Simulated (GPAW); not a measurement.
## RbCl: optical spectrum from first principles

Aim: the dielectric function of RbCl, and the optical constants that follow from it. The cell comes from an older database entry, whose edges can differ from later determinations, mostly by under a per cent.

Calculated with GPAW 26.7.0; DFT, PBE, plane-wave PAW (GPAW data sets), scalar-relativistic, RPA, optical limit.

The database entry behind the starting cell differs from later determinations by our own check (about 0.5 % short), so it need not match the best structure at ambient conditions.

### 1. The structure

It takes space group Fm-3m (No. 225, cubic). Conventional cell: a = 6.548 Å, b = 6.548 Å, c = 6.548 Å, α = 90.00°, β = 90.00°, γ = 90.00°. Nearest to Rb lie 6 Cl at 3.27 Å. Nearest to Cl lie 6 Rb at 3.27 Å. Farther neighbours and most contacts between anions are not listed.

Structure file:

```cif
data_structure
_symmetry_space_group_name_H-M 'Fm-3m'
_symmetry_Int_Tables_number 225
_cell_length_a 6.5480
_cell_length_b 6.5480
_cell_length_c 6.5480
_cell_angle_alpha 90.000
_cell_angle_beta 90.000
_cell_angle_gamma 90.000
_cell_volume 280.75
loop_
_atom_site_label
_atom_site_type_symbol
_atom_site_symmetry_multiplicity
_atom_site_Wyckoff_symbol
_atom_site_fract_x
_atom_site_fract_y
_atom_site_fract_z
_atom_site_occupancy
Rb1 Rb 4 a 0.00000 0.00000 0.00000 1
Cl1 Cl 4 b 0.50000 0.00000 0.00000 1
```

### 2. Dielectric function, RPA

Local fields let the induced charge screen the field inside the cell, which as a rule lowers ε, most along directions where the density is uneven.

Input file df.py:

```python
from gpaw.response.df import DielectricFunction

df = DielectricFunction('full.gpw', frequencies={'type': 'nonlinear', 'domega0': 0.03, 'omega2': 8},
                        ecut=50,
                        eta=0.15,
                        nbands=41,
                        txt='df.txt')
for direction in ['x', 'z']:
    df.get_dielectric_function(xc='RPA', direction=direction, filename=f'df_{direction}.csv')
```

On the command line:

```sh
$ OMP_NUM_THREADS=1 python df.py
```

Q: Predict the electronic dielectric constant ε∞, mean over x, y and z (RPA).

At this level (PBE, RPA) RbCl has ε∞ = 2.20 and n = 1.48 at 1550 nm, and Im ε peaks at 10.7 eV. Local fields change the static value along x from 2.60 to 2.20 (-16 %). Distinct maxima of Im ε, read by a parabola through the highest points, lie at 7.93 eV (2.2), 10.12 eV (2.3), 10.71 eV (2.4) and 11.19 eV (2.1).

| Item | Value |
| --- | --- |
| electronic dielectric constant ε∞, mean over x, y and z (by symmetry where fewer were run) (RPA) | 2.20 |
| main peak of Im epsilon, first axis | 10.7 eV |

Excitons and phonon-assisted transitions are missing; PBE gaps are as a rule too small, which pulls the onset down and ε∞ up. The sum runs over mesh points, so small or evenly spaced maxima can still be ripples of the mesh.

Wall times in the study that this comes from, which may hold more runs than are used here (GPAW, PBE, RbCl, 2 atoms, cutoff 500 eV), all on 1 thread of Arm Neoverse V1, shared host:

| run | k-mesh | local-field cutoff | wall time |
| --- | --- | --- | --- |
| SCF | 6×6×6 | – | 6.1 s |
| states at fixed density | 9×9×9 | – | 73 s |
| dielectric function | 9×9×9 | 50 eV | 10 s |

Each time is that of one step. Some steps read the files of earlier runs, which need not all be listed here.

[Machine, clock and banner lines and Python warnings are left out of the logs.]

[Logs are printed without paths, hosts, clocks, repeated set-up lines and the standing remarks that a program may print on its own settings, such as how far it seeks lower states.]

[Hosts, paths, dates, database ids (printed as entryN), source tags and the programs' standing remarks are cut or masked in the printed files.]
